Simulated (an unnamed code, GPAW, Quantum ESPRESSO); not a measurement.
# Bands by layer and vacuum level of monolayer H-WS2, part 5 of 7

How far below the vacuum do the levels of monolayer H-WS2 lie, and where along the normal do they sit? Spin–orbit coupling is left out of the bands unless a step names it.

From the literature, measured:
- Band energy, lower spin-split valence band at K against Fermi level: -1.71 eV (spin-resolved ARPES; single-orientation single layer on Au(111), about 45% coverage; 300 K; Energy relative to Fermi level, set by the Au(111) substrate contact; not intrinsic to the freestanding layer). “Spin structure of K valleys in single-layer WS2 on Au(111)”, 2018, arxiv:1807.11235.
- Band energy, valence band at Gamma relative to valence band maximum at K: -0.2 eV (nano-ARPES; single layer reference; read from nano-ARPES map; literature references cited alongside). “Unidirectional Rashba Spin Splitting in Single Layer WS2(1-x)Se2x alloy”, 2022, arxiv:2212.03248.
- Band energy, valence band maximum at K, energy below the Fermi level: 1.48 eV (nano-ARPES; as-grown CVD monolayer on epitaxial graphene/SiC; 6 K; Relative to the Fermi level, which is set by native gating from the graphene/SiC substrate). Quoted in “Graphene-driven correlated electronic states in one dimensional defects within WS2”, 2023, arxiv:2301.02721.

unnamed code, Quantum ESPRESSO 7.5 and GPAW 26.7.0; DFT, LDA, plane-wave PAW, default files, scalar-relativistic (the session's first sound run).

So far, gap on the k-mesh (eV): step 2 (the crystal that the slab is cut from, LDA) 1.27; step 3 (relaxing the atoms, LDA) 1.99; step 5 (the same cell in Quantum ESPRESSO) 1.99.

### Step 7. Projected DOS and spectra

Level of this step: DFT, LDA, plane waves, ultrasoft GBRV pseudopotentials, scalar-relativistic (Quantum ESPRESSO).

projwfc.x splits the states by atom and shell, which the spectra need, since each shell has its own cross section.

Input file projwfc.in:

```
&projwfc
  prefix = 'pes'
  outdir = './tmp'
  filpdos = 'pes'
  ngauss = 0
  degauss = 0.00882
  DeltaE = 0.05
  Emin = -29.03
  Emax = 12.97
/
```

Launch:

```
$ OMP_NUM_THREADS=1 mpirun -n 4 projwfc.x -in projwfc.in > projwfc.out
```

Output:

```text
[banner, memory and clock lines left out]
Program PROJWFC v.7.5 starts

          URL

     ./tmp/pes.save/

     IMPORTANT: XC functional enforced from input :
     Exchange-correlation= PZ
                           (   1   1   0   0   0   0   0)
     Any further DFT definition will be discarded
     Please, verify this is what you really want

     negative rho (up, down):  6.617E-02 0.000E+00

     Gaussian broadening (read from input): ngauss,degauss=   0    0.008820

     Calling projwave ....
     one sub-group per band group will be used

     linear algebra parallelized on   4 procs

  Problem Sizes
  natomwfc =           21
  nx       =           11
  nbnd     =           21
  nkstot   =           19
  npwx     =         1139
  nkb      =           62

     Atomic states used for projection
     (read from pseudopotential files):

     state #   1: atom   1 (S  ), wfc  1 (l=0 m= 1)
     state #   2: atom   1 (S  ), wfc  2 (l=1 m= 1)
     state #   3: atom   1 (S  ), wfc  2 (l=1 m= 2)
     state #   4: atom   1 (S  ), wfc  2 (l=1 m= 3)
     state #   5: atom   2 (W  ), wfc  1 (l=0 m= 1)
     state #   6: atom   2 (W  ), wfc  2 (l=1 m= 1)
     state #   7: atom   2 (W  ), wfc  2 (l=1 m= 2)
     state #   8: atom   2 (W  ), wfc  2 (l=1 m= 3)
     state #   9: atom   2 (W  ), wfc  3 (l=2 m= 1)
     state #  10: atom   2 (W  ), wfc  3 (l=2 m= 2)
     state #  11: atom   2 (W  ), wfc  3 (l=2 m= 3)
     state #  12: atom   2 (W  ), wfc  3 (l=2 m= 4)
     state #  13: atom   2 (W  ), wfc  3 (l=2 m= 5)
     state #  14: atom   2 (W  ), wfc  4 (l=0 m= 1)
     state #  15: atom   2 (W  ), wfc  5 (l=1 m= 1)
     state #  16: atom   2 (W  ), wfc  5 (l=1 m= 2)
     state #  17: atom   2 (W  ), wfc  5 (l=1 m= 3)
     state #  18: atom   3 (S  ), wfc  1 (l=0 m= 1)
     state #  19: atom   3 (S  ), wfc  2 (l=1 m= 1)
     state #  20: atom   3 (S  ), wfc  2 (l=1 m= 2)
     state #  21: atom   3 (S  ), wfc  2 (l=1 m= 3)

 k =   0.0000000000  0.0000000000  0.0000000000
==== e(   1) =   -73.85057 eV ====
     psi = 0.968*[#   5]+0.009*[#   2]+0.009*[#  19]+0.008*[#  14]+0.003*[#   9]
          +0.002*[#   1]+0.002*[#  18]
    |psi|^2 = 1.000
==== e(   2) =   -38.16779 eV ====
     psi = 0.972*[#   6]+0.010*[#  15]+0.005*[#   2]+0.005*[#  19]+0.004*[#   1]
          +0.004*[#  18]
    |psi|^2 = 1.000
==== e(   3) =   -37.91174 eV ====
     psi = 0.482*[#   7]+0.482*[#   8]+0.017*[#  16]+0.017*[#  17]
    |psi|^2 = 1.000
==== e(   4) =   -37.91174 eV ====
     psi = 0.482*[#   7]+0.482*[#   8]+0.017*[#  16]+0.017*[#  17]
    |psi|^2 = 1.000
==== e(   5) =   -15.05468 eV ====
     psi = 0.415*[#  14]+0.273*[#   1]+0.273*[#  18]+0.015*[#   5]+0.011*[#   2]
          +0.011*[#  19]
    |psi|^2 = 0.999
==== e(   6) =   -13.29912 eV ====
     psi = 0.430*[#  15]+0.274*[#   1]+0.274*[#  18]+0.020*[#   6]
    |psi|^2 = 0.999
==== e(   7) =    -6.67236 eV ====
     psi = 0.325*[#   9]+0.244*[#   2]+0.244*[#  19]+0.055*[#   1]+0.055*[#  18]
          +0.046*[#  14]+0.016*[#   5]
    |psi|^2 = 0.985
==== e(   8) =    -2.84858 eV ====
     psi = 0.334*[#  12]+0.334*[#  13]+0.080*[#   3]+0.080*[#   4]+0.080*[#  20]
          +0.080*[#  21]
    |psi|^2 = 0.989
==== e(   9) =    -2.84858 eV ====
     psi = 0.334*[#  12]+0.334*[#  13]+0.080*[#   3]+0.080*[#   4]+0.080*[#  20]
          +0.080*[#  21]
    |psi|^2 = 0.989
==== e(  10) =    -2.31085 eV ====
     psi = 0.487*[#   2]+0.487*[#  19]+0.011*[#  15]+0.008*[#   6]
    |psi|^2 = 0.994
==== e(  11) =    -1.50729 eV ====
     psi = 0.266*[#  10]+0.266*[#  11]+0.113*[#   3]+0.113*[#   4]+0.113*[#  20]
          +0.113*[#  21]
    |psi|^2 = 0.985
==== e(  12) =    -1.50729 eV ====
     psi = 0.266*[#  10]+0.266*[#  11]+0.113*[#   3]+0.113*[#   4]+0.113*[#  20]
          +0.113*[#  21]
    |psi|^2 = 0.985
==== e(  13) =    -0.26956 eV ====
     psi = 0.593*[#   9]+0.178*[#   2]+0.178*[#  19]+0.008*[#   1]+0.008*[#  18]
          +0.001*[#   5]
    |psi|^2 = 0.968
==== e(  14) =     3.11718 eV ====
     psi = 0.214*[#  10]+0.214*[#  11]+0.132*[#  20]+0.132*[#  21]+0.131*[#   3]
          +0.131*[#   4]
    |psi|^2 = 0.954
==== e(  15) =     3.11718 eV ====
     psi = 0.214*[#  10]+0.214*[#  11]+0.132*[#  20]+0.132*[#  21]+0.131*[#   3]
          +0.131*[#   4]
    |psi|^2 = 0.954
==== e(  16) =     3.29305 eV ====
     psi = 0.165*[#   3]+0.165*[#   4]+0.164*[#  20]+0.164*[#  21]+0.155*[#  12]
          +0.155*[#  13]+0.009*[#  16]+0.009*[#  17]
    |psi|^2 = 0.986
[...]
psi = 0.165*[#   3]+0.165*[#   4]+0.164*[#  20]+0.164*[#  21]+0.155*[#  12]
          +0.155*[#  13]+0.009*[#  16]+0.009*[#  17]
[...]
psi = 0.137*[#  14]+0.044*[#   1]+0.044*[#  18]+0.025*[#   9]+0.013*[#   2]
          +0.013*[#  19]
[...]
psi = 0.081*[#  15]+0.028*[#   1]+0.028*[#  18]
[...]
psi = 0.292*[#  14]+0.085*[#   1]+0.085*[#  18]+0.028*[#   2]+0.028*[#  19]
          +0.007*[#   9]
[...]
psi = 0.020*[#  14]+0.010*[#   9]+0.004*[#   1]+0.004*[#  18]+0.002*[#   2]
          +0.002*[#  19]
[...]
k =   0.0000000000  0.0962250448  0.0000000000
[...]
+0.002*[#  14]+0.002*[#   9]
[...]
+0.004*[#  19]
[...]
psi = 0.482*[#   7]+0.482*[#   8]+0.016*[#  16]+0.016*[#  17]
[...]
+0.017*[#   5]+0.010*[#   2]+0.010*[#  19]+0.001*[#   3]+0.001*[#   4]
          +0.001*[#  20]+0.001*[#  21]+0.001*[#   9]
[...]
+0.005*[#  11]
[...]
+0.046*[#  14]+0.014*[#   5]+0.002*[#  12]+0.002*[#  13]
[...]
+0.082*[#  21]+0.017*[#  14]+0.007*[#   1]+0.007*[#  18]+0.002*[#  16]
          +0.002*[#  17]
[...]
+0.084*[#  21]+0.004*[#  16]+0.004*[#  17]
[...]
+0.030*[#   4]+0.030*[#  20]+0.030*[#  21]+0.017*[#  15]+0.004*[#   6]

[...]
+0.115*[#  21]
[...]
+0.099*[#   4]+0.099*[#  20]+0.099*[#  21]+0.005*[#   6]
[...]
+0.009*[#  17]+0.009*[#  18]+0.007*[#  12]+0.007*[#  13]+0.003*[#   3]
          +0.003*[#   4]+0.003*[#  20]+0.003*[#  21]
[...]
+0.143*[#   4]+0.012*[#   2]+0.012*[#  19]+0.010*[#  14]+0.010*[#   1]
          +0.010*[#  18]+0.008*[#   9]+0.001*[#  16]+0.001*[#  17]
[...]
+0.105*[#  21]+0.022*[#   1]+0.022*[#  18]+0.009*[#  15]+0.005*[#   2]
[...]
+0.158*[#   4]+0.009*[#  16]+0.009*[#  17]
[...]
+0.007*[#   4]+0.007*[#  20]+0.007*[#  21]+0.001*[#   9]
[...]
k =   0.0000000000  0.2886751345  0.0000000000
[...]
+0.002*[#   9]+0.001*[#   1]+0.001*[#  18]
[...]
+0.002*[#   4]+0.002*[#  19]+0.002*[#  20]+0.002*[#  21]
[...]
+0.001*[#   4]+0.001*[#  20]+0.001*[#  21]
[...]
+0.004*[#   8]+0.004*[#   9]
[...]
+0.003*[#   7]+0.003*[#   8]
[...]
+0.129*[#  21]+0.022*[#  16]+0.022*[#  17]
[...]
+0.005*[#  11]+0.005*[#  15]
[...]
+0.014*[#  17]+0.014*[#   1]+0.014*[#  18]+0.012*[#  14]
[...]
+0.009*[#   1]+0.009*[#  18]+0.004*[#  16]+0.004*[#  17]
[...]
+0.106*[#  21]+0.006*[#  16]+0.006*[#  17]
[...]
k =   0.0000000000  0.3849001794  0.0000000000
[...]
+0.001*[#  12]+0.001*[#  13]
[...]
+0.002*[#   1]+0.002*[#  18]+0.001*[#   2]+0.001*[#  19]
[...]
+0.002*[#   4]+0.002*[#  20]+0.002*[#  21]
[...]
+0.005*[#  21]+0.004*[#   9]
[...]
+0.001*[#   2]+0.001*[#  19]
[...]
+0.015*[#  18]+0.004*[#   6]
[...]
+0.005*[#  12]+0.005*[#  13]
[...]
+0.007*[#  16]+0.007*[#  17]+0.005*[#   1]+0.005*[#  18]
[...]
+0.063*[#  21]+0.003*[#  16]+0.003*[#  17]
[...]
k =   0.0000000000  0.4811252242  0.0000000000
[...]
+0.007*[#  19]+0.002*[#   1]+0.002*[#  18]+0.001*[#  14]
[...]
+0.008*[#  16]+0.008*[#  17]+0.004*[#   1]+0.004*[#  18]
[...]
+0.004*[#   2]+0.004*[#  19]+0.003*[#  10]+0.003*[#  11]
[...]
k =   0.0000000000 -0.5773502691  0.0000000000
[...]
+0.004*[#  19]+0.004*[#   1]+0.004*[#  18]+0.003*[#  14]
[...]
k =   0.0833333333  0.1443375673  0.0000000000
[...]
psi = 0.483*[#   7]+0.483*[#   8]+0.015*[#  16]+0.015*[#  17]
[...]
k =   0.0833333333  0.2405626121  0.0000000000
[...]
k =   0.0833333333  0.3367876570  0.0000000000
[...]
k =   0.0833333333  0.4330127018  0.0000000000
[...]
k =   0.0833333333  0.5292377466  0.0000000000
[...]
k =   0.1666666667  0.2886751345  0.0000000000
[...]
k =   0.1666666667  0.3849001794  0.0000000000
[...]
k =   0.1666666667  0.4811252242  0.0000000000
[...]
k =   0.1666666667  0.5773502691  0.0000000000
[...]
+0.010*[#  17]+0.007*[#   1]+0.007*[#  18]+0.007*[#  14]
[...]
k =   0.2500000000  0.4330127018  0.0000000000
[...]
+0.003*[#   2]+0.003*[#  19]+0.002*[#   1]+0.002*[#  18]
[...]
+0.005*[#  17]+0.002*[#   1]+0.002*[#  18]+0.002*[#  14]
[...]
+0.005*[#  16]+0.005*[#  17]+0.003*[#   1]+0.003*[#  18]
[...]
+0.003*[#   1]+0.003*[#  18]+0.002*[#   5]
[...]
k =   0.2500000000  0.5292377466  0.0000000000
[...]
+0.003*[#  21]+0.002*[#  16]+0.002*[#  17]
[...]
+0.137*[#  21]+0.007*[#  15]+0.004*[#   1]+0.004*[#  18]
[...]
+0.002*[#   7]+0.002*[#   8]
[...]
+0.006*[#   1]+0.006*[#  18]
[...]
+0.016*[#  15]+0.002*[#   6]
[...]
+0.007*[#   2]+0.007*[#  19]
[...]
+0.003*[#  16]+0.003*[#  17]
[...]
+0.103*[#  21]+0.001*[#   1]+0.001*[#  18]+0.001*[#  15]
[...]
+0.003*[#   3]+0.003*[#   4]+0.003*[#  20]+0.003*[#  21]
[...]
+0.026*[#  16]+0.026*[#  17]+0.018*[#  12]+0.018*[#  13]+0.014*[#   9]
          +0.012*[#   5]+0.006*[#   2]+0.006*[#  19]
[...]
+0.017*[#   3]+0.017*[#   4]+0.017*[#  20]+0.017*[#  21]+0.011*[#   2]
          +0.011*[#  19]+0.005*[#   9]+0.005*[#   1]+0.005*[#  18]+0.004*[#   5]

[...]
+0.002*[#   1]+0.002*[#  18]
[...]
+0.014*[#  12]+0.014*[#  13]+0.011*[#   2]+0.011*[#  19]+0.004*[#   3]
          +0.004*[#   4]+0.004*[#  20]+0.004*[#  21]+0.002*[#   9]
[...]
k =   0.3333333333  0.5773502691  0.0000000000
[...]
+0.004*[#  18]+0.004*[#  12]+0.004*[#  13]
[...]
+0.003*[#  13]+0.003*[#  20]+0.003*[#  21]
[...]
+0.005*[#  21]
[...]
+0.003*[#  19]
[...]
+0.050*[#  13]+0.008*[#   2]+0.008*[#  19]+0.007*[#   7]+0.007*[#   8]

[...]
+0.134*[#  21]
[...]
+0.163*[#   9]+0.004*[#   5]
[...]
+0.100*[#  17]+0.069*[#  12]+0.069*[#  13]+0.007*[#   7]+0.007*[#   8]

[...]
+0.073*[#  18]+0.012*[#  16]+0.012*[#  17]+0.005*[#   7]+0.005*[#   8]

[...]
+0.009*[#   6]
[...]
+0.052*[#  18]
[...]
psi = 0.357*[#  12]+0.357*[#  13]+0.062*[#   3]+0.062*[#   4]+0.062*[#  20]
          +0.062*[#  21]+0.016*[#  16]+0.016*[#  17]
[...]
==== e(  14) =     2.10325 eV ====
     psi = 0.787*[#   9]+0.102*[#  14]+0.019*[#   3]+0.019*[#   4]+0.019*[#  20]
          +0.019*[#  21]
    |psi|^2 = 0.967
==== e(  15) =     3.23268 eV ====
     psi = 0.222*[#  10]+0.222*[#  11]+0.105*[#   3]+0.105*[#   4]+0.105*[#  20]
          +0.105*[#  21]
    |psi|^2 = 0.866
==== e(  16) =     4.28790 eV ====
     psi = 0.303*[#  12]+0.303*[#  13]+0.160*[#   2]+0.160*[#  19]+0.013*[#   1]
          +0.013*[#  18]+0.004*[#  16]+0.004*[#  17]
    |psi|^2 = 0.962
==== e(  17) =     6.03987 eV ====
     psi = 0.279*[#  10]+0.279*[#  11]+0.156*[#   2]+0.156*[#  19]+0.061*[#   1]
          +0.061*[#  18]
    |psi|^2 = 0.991
==== e(  18) =     6.60734 eV ====
     psi = 0.375*[#  14]+0.048*[#   3]+0.048*[#   4]+0.048*[#  20]+0.048*[#  21]
          +0.029*[#   9]+0.014*[#   5]
    |psi|^2 = 0.609
==== e(  19) =     7.27400 eV ====
     psi = 0.161*[#  16]+0.161*[#  17]+0.041*[#  12]+0.041*[#  13]+0.012*[#   3]
          +0.012*[#   4]+0.012*[#  20]+0.012*[#  21]
    |psi|^2 = 0.455
==== e(  20) =     9.24103 eV ====

    |psi|^2 = 0.001
==== e(  21) =    10.72457 eV ====
     psi = 0.211*[#  16]+0.211*[#  17]+0.025*[#  12]+0.025*[#  13]+0.021*[#   1]
          +0.021*[#  18]+0.010*[#   2]+0.010*[#  19]+0.002*[#   7]+0.002*[#   8]

    |psi|^2 = 0.538

Lowdin Charges:

     Atom #   1: total charge =   5.6178, s =  1.5286,
     Atom #   1: total charge =   5.6178, p =  4.0892, pz=  1.4987, px=  1.2952, py=  1.2952,
     Atom #   1: total charge =   5.6178, d =  0.0000, dz2=  0.0000, dxz=  0.0000, dyz=  0.0000, dx2-y2=  0.0000, dxy=  0.0000,
     Atom #   2: total charge =  14.6167, s =  2.4245,
     Atom #   2: total charge =  14.6167, p =  7.2794, pz=  2.4392, px=  2.4201, py=  2.4201,
     Atom #   2: total charge =  14.6167, d =  4.9127, dz2=  1.0816, dxz=  0.9209, dyz=  0.9209, dx2-y2=  0.9946, dxy=  0.9946,
     Atom #   3: total charge =   5.6178, s =  1.5287,
     Atom #   3: total charge =   5.6178, p =  4.0892, pz=  1.4987, px=  1.2952, py=  1.2952,
     Atom #   3: total charge =   5.6178, d =  0.0000, dz2=  0.0000, dxz=  0.0000, dyz=  0.0000, dx2-y2=  0.0000, dxy=  0.0000,
     Spilling Parameter:   0.0057
```

Numbers from this step:

* gap from the DOS mesh: 1.987 eV
* share of occupied states in no projected shell: 0.0081 of the occupied states in the window

This run's widths, added to any smearing of the DOS itself: Gaussian 0.1 eV, Lorentzian 0.2 eV plus 0.03 an eV of depth. Table of intensity by binding energy, zero at the valence-band maximum; values in % of the maximum within 13 eV:

| binding energy (eV) | 21.2 eV | 40.8 eV | 1486.7 eV | 5414.7 eV | 5950 eV |
| --- | --- | --- | --- | --- | --- |
| -1 | 2.28 | 2.20 | 2.23 | 1.95 | 1.91 |
| 0 | 19.2 | 19.5 | 18.2 | 16.6 | 16.3 |
| 1 | 89.9 | 87.5 | 84.4 | 74.7 | 72.9 |
| 2 | 88.8 | 75.2 | 83.4 | 65.0 | 63.4 |
| 3 | 57.3 | 53.0 | 53.6 | 45.4 | 44.2 |
| 4 | 53.3 | 48.6 | 52.8 | 44.6 | 43.6 |
| 5 | 39.0 | 35.0 | 38.7 | 32.3 | 31.6 |
| 6 | 62.9 | 57.4 | 61.0 | 52.7 | 51.7 |
| 7 | 9.02 | 8.14 | 9.38 | 8.18 | 8.06 |
| 8 | 2.08 | 2.14 | 2.69 | 2.40 | 2.37 |
| 9 | 1.06 | 1.40 | 2.09 | 1.95 | 1.93 |
| 10 | 0.666 | 1.45 | 2.63 | 2.56 | 2.55 |
| 11 | 0.465 | 2.66 | 5.61 | 5.57 | 5.57 |
| 12 | - | 16.8 | 36.8 | 36.6 | 36.6 |
| 13 | - | 27.4 | 68.4 | 69.6 | 69.9 |
| 14 | - | 6.62 | 19.4 | 20.8 | 21.1 |
| 15 | - | 2.66 | 8.74 | 9.74 | 9.90 |
| 16 | - | 0.842 | 2.18 | 2.29 | 2.31 |

Spectra as before, but with a recipe of its own (widths, and in some runs the light), which changes peak heights and what is resolved: Gaussian 0.1 eV, Lorentzian 0.2 eV plus 0.03 times the binding energy, unpolarised light, analyser at 60°, emission 45° from the normal, Fermi edge at 300 K; some photon energies differ too.

[end of part 5 of 7]

[Logs are printed without paths, hosts, clocks, repeated set-up lines and the standing remarks that a program may print on its own settings, such as how far it seeks lower states.]

[Hosts, paths, dates, database ids (printed as entryN), source tags and the programs' standing remarks are cut or masked in the printed files.]

[Maps of the electrostatic potential energy from the unnamed code leave out the sawtooth potential of an applied field or a dipole correction, so their vacuum need not be flat; work functions include it.]
